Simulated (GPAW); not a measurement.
# Optical spectrum of GaN, level by level, part 2 of 2

Aim: to see which settings the spectrum of GaN depends on, and what each costs.

GPAW 26.7.0; DFT, RPBE, plane-wave PAW (GPAW data sets), scalar-relativistic, RPA, optical limit.

So far, electronic dielectric constant ε∞, mean over x, y and z (by symmetry where fewer were run): step 4 (dielectric function, RPA) 6.09.

### Step 7. Local-field cutoff, 130 eV (continued)

The Im ε has structure finer than the step of the table below, so its rows give means over 0.5 eV, whole bins alone (the curve runs from 0 to 15.0 eV). Peaks (eV: height): base run 3.02: 2.91, 3.81: 3.00, 5.87: 6.49, 6.49: 8.34, 7.32: 8.46, 9.22: 5.87, 11.79: 5.80; local-field cutoff, 130 eV 3.02: 2.61, 6.55: 7.92, 7.50: 8.80, 9.22: 5.91, 11.79: 5.85.

The runs together. Im ε against photon energy; means over each step:

| photon energy (eV) | base run | local-field cutoff, 130 eV |
| --- | --- | --- |
| 0.5 | 0.0290 | 0.0266 |
| 1.0 | 0.0957 | 0.0883 |
| 1.5 | 0.549 | 0.513 |
| 2.0 | 1.34 | 1.23 |
| 2.5 | 1.43 | 1.29 |
| 3.0 | 2.18 | 1.95 |
| 3.5 | 1.85 | 1.60 |
| 4.0 | 2.52 | 2.18 |
| 4.5 | 2.72 | 2.31 |
| 5.0 | 3.54 | 2.96 |
| 5.5 | 4.66 | 3.88 |
| 6.0 | 5.95 | 5.25 |
| 6.5 | 7.52 | 6.98 |
| 7.0 | 7.38 | 7.23 |
| 7.5 | 7.46 | 8.03 |
| 8.0 | 4.98 | 5.49 |
| 8.5 | 3.18 | 3.53 |
| 9.0 | 4.49 | 4.54 |
| 9.5 | 5.44 | 5.56 |
| 10.0 | 5.03 | 5.19 |
| 10.5 | 4.14 | 4.28 |
| 11.0 | 4.01 | 4.09 |
| 11.5 | 4.91 | 4.93 |
| 12.0 | 5.25 | 5.29 |
| 12.5 | 4.15 | 4.19 |
| 13.0 | 3.11 | 3.13 |
| 13.5 | 2.43 | 2.45 |
| 14.0 | 2.04 | 2.06 |
| 14.5 | 1.54 | 1.55 |

ε∞ goes from 6.09 to 5.87 and the main peak goes from 7.33 to 7.47 eV, at about the same cost with the bands' step included (this step alone took 4.1 s, against 3.4 s).

### Step 8. Broadening, 0.02 eV

The broadening is typed; it stands in for lifetimes and for the finite mesh, and it sets peak heights.

The input, df.py:

```python
from gpaw.response.df import DielectricFunction

df = DielectricFunction('full.gpw', frequencies={'type': 'nonlinear', 'domega0': 0.03, 'omega2': 8},
                        ecut=50,
                        eta=0.02,
                        nbands=18,
                        txt='df.txt')
for direction in ['x']:
    df.get_dielectric_function(xc='RPA', direction=direction, filename=f'df_{direction}.csv')
```

Run with:

```console
OMP_NUM_THREADS=1 python df.py
```

The log of the run:

```text
Using integrator: PointIntegrator
NonLinearFrequencyDescriptor(from 0.000 to 49.462 eV, 464 points)
Nonperiodic BCs:  [False False False]
Using integrator: PointIntegrator
NonLinearFrequencyDescriptor(from 0.000 to 49.462 eV, 464 points)
Nonperiodic BCs:  [False False False]

Calculating chi0 body with:
    Ground state adapter containing:
    Number of spins: 1
    Number of kpoints: 4096
    Number of irreducible kpoints: 145
    Number of completely occupied states: 4
    Number of partially occupied states: 4

    Linear response parametrization:
    q_c: [0.0, 0.0, 0.0]
[...]
Calculating chi0 optical extensions with:
    Ground state adapter containing:
    Number of spins: 1
    Number of kpoints: 4096
    Number of irreducible kpoints: 145
    Number of completely occupied states: 4
    Number of partially occupied states: 4

    Linear response parametrization:
    Number of frequency points: 464
    Planewave cutoff: 50.0
    Number of bands: 18
    Number of planewaves: 15
    Broadening (eta): 0.02
Integrating chi0 head and wings.

Symmetries of q_c:
    Direct symmetries (Uq -> q): 24
    Indirect symmetries (TUq -> q): 24
In total 48 allowed symmetries.

145 groups of equivalent kpoints. 96.4599609375% reduction.

Integral kind: spectral function wings
```

Elapsed: 3.4 s, on 1 thread of Intel Xeon Platinum 8375C at 2.90GHz (Ice Lake), shared host; peak memory 0.2 GiB.

Read-outs, printed or worked out from the files:

```
electronic dielectric constant ε∞, mean over x, y and z (by symmetry where fewer were run) : 6.093
```

The sum runs over mesh points 0.15 Å⁻¹ apart with no interpolation, so peaks are partly noise of the mesh and static values carry its error.

The Im ε has structure finer than the step of the table below, so its rows give means over 0.5 eV, whole bins alone (the curve runs from 0 to 15.0 eV). Peaks (eV: height): base run 3.02: 2.91, 3.81: 3.00, 5.87: 6.49, 6.49: 8.34, 7.32: 8.46, 9.22: 5.87, 11.79: 5.80; broadening, 0.02 eV 5.87: 9.02, 6.12: 8.21, 6.49: 10.3, 6.60: 10.4, 6.87: 8.14, 7.32: 10.1, 7.50: 10.6.

The runs together. The Im ε by photon energy; means over each step:

| photon energy (eV) | base run | broadening, 0.02 eV |
| --- | --- | --- |
| 0.5 | 0.0290 | 0.00583 |
| 1.0 | 0.0957 | 0.0198 |
| 1.5 | 0.549 | 0.521 |
| 2.0 | 1.34 | 1.36 |
| 2.5 | 1.43 | 1.35 |
| 3.0 | 2.18 | 2.33 |
| 3.5 | 1.85 | 1.71 |
| 4.0 | 2.52 | 2.59 |
| 4.5 | 2.72 | 2.67 |
| 5.0 | 3.54 | 3.52 |
| 5.5 | 4.66 | 4.70 |
| 6.0 | 5.95 | 5.97 |
| 6.5 | 7.52 | 8.00 |
| 7.0 | 7.38 | 7.48 |
| 7.5 | 7.46 | 7.97 |
| 8.0 | 4.98 | 5.05 |
| 8.5 | 3.18 | 2.70 |
| 9.0 | 4.49 | 4.61 |
| 9.5 | 5.44 | 5.54 |
| 10.0 | 5.03 | 5.25 |
| 10.5 | 4.14 | 4.04 |
| 11.0 | 4.01 | 3.88 |
| 11.5 | 4.91 | 5.05 |
| 12.0 | 5.25 | 5.56 |
| 12.5 | 4.15 | 4.13 |
| 13.0 | 3.11 | 3.12 |
| 13.5 | 2.43 | 2.43 |
| 14.0 | 2.04 | 2.01 |
| 14.5 | 1.54 | 1.46 |

ε∞ stays at 6.09, at about the same cost with the bands' step included (this step alone took 3.4 s, against 3.4 s).

### Step 9. Runs side by side

Times include the step that made the bands; memory is that of the last step alone.

Times are for 1 thread of Intel Xeon Platinum 8375C at 2.90GHz (Ice Lake), shared host. Results by setting:

```csv
no.,run,"electronic dielectric constant ε∞, mean over x, y and z (by symmetry where fewer were run)",time,memory (GiB)
1,"dielectric function, RPA",6.091,17 s,0.2
2,scissors of 2 eV,4.822,17 s,0.2
3,bootstrap kernel with scissors of 2 eV,5.621,16 s,0.2
4,"local-field cutoff, 130 eV",5.867,17 s,0.28
5,"broadening, 0.02 eV (k not converged)",6.093,17 s,0.2
```

### Step 10. Outcome

```
electronic dielectric constant ε∞, mean over x, y and z (by symmetry where fewer were run) (RPA) : 6.09
main peak of Im epsilon, first axis                                                              : 7.33 eV
```

ε∞ moves most in “scissors of 2 eV” (-21 %), “bootstrap kernel with scissors of 2 eV” (-8 %) and “local-field cutoff, 130 eV” (-4 %). It changes by under 1 % in “broadening, 0.02 eV”. On the mesh the gap is 1.50 eV and the least direct gap 1.50 eV. Across the runs of step 9 the electronic dielectric constant ε∞, mean over x, y and z (by symmetry where fewer were run) runs from 4.82 (scissors of 2 eV) to 6.09 (broadening, 0.02 eV (k not converged)). In the base spectrum excitons and phonon-assisted transitions are missing; RPBE gaps are as a rule too small, which pulls the onset down and ε∞ up. Long-range and bootstrap kernels model the attraction of electron and hole only roughly. The sum runs over mesh points, so small or evenly spaced maxima can still be ripples of the mesh. Besides steps told in other documents, this task had 1 run with a known fault of program or setting; those not told in a step above aren't shown.

[Machine, clock and banner lines and Python warnings are left out of the logs.]

[Logs are printed without paths, hosts, clocks, repeated set-up lines and the standing remarks that a program may print on its own settings, such as how far it seeks lower states.]

[Hosts, paths, dates, database ids (printed as entryN), source tags and the programs' standing remarks are cut or masked in the printed files.]
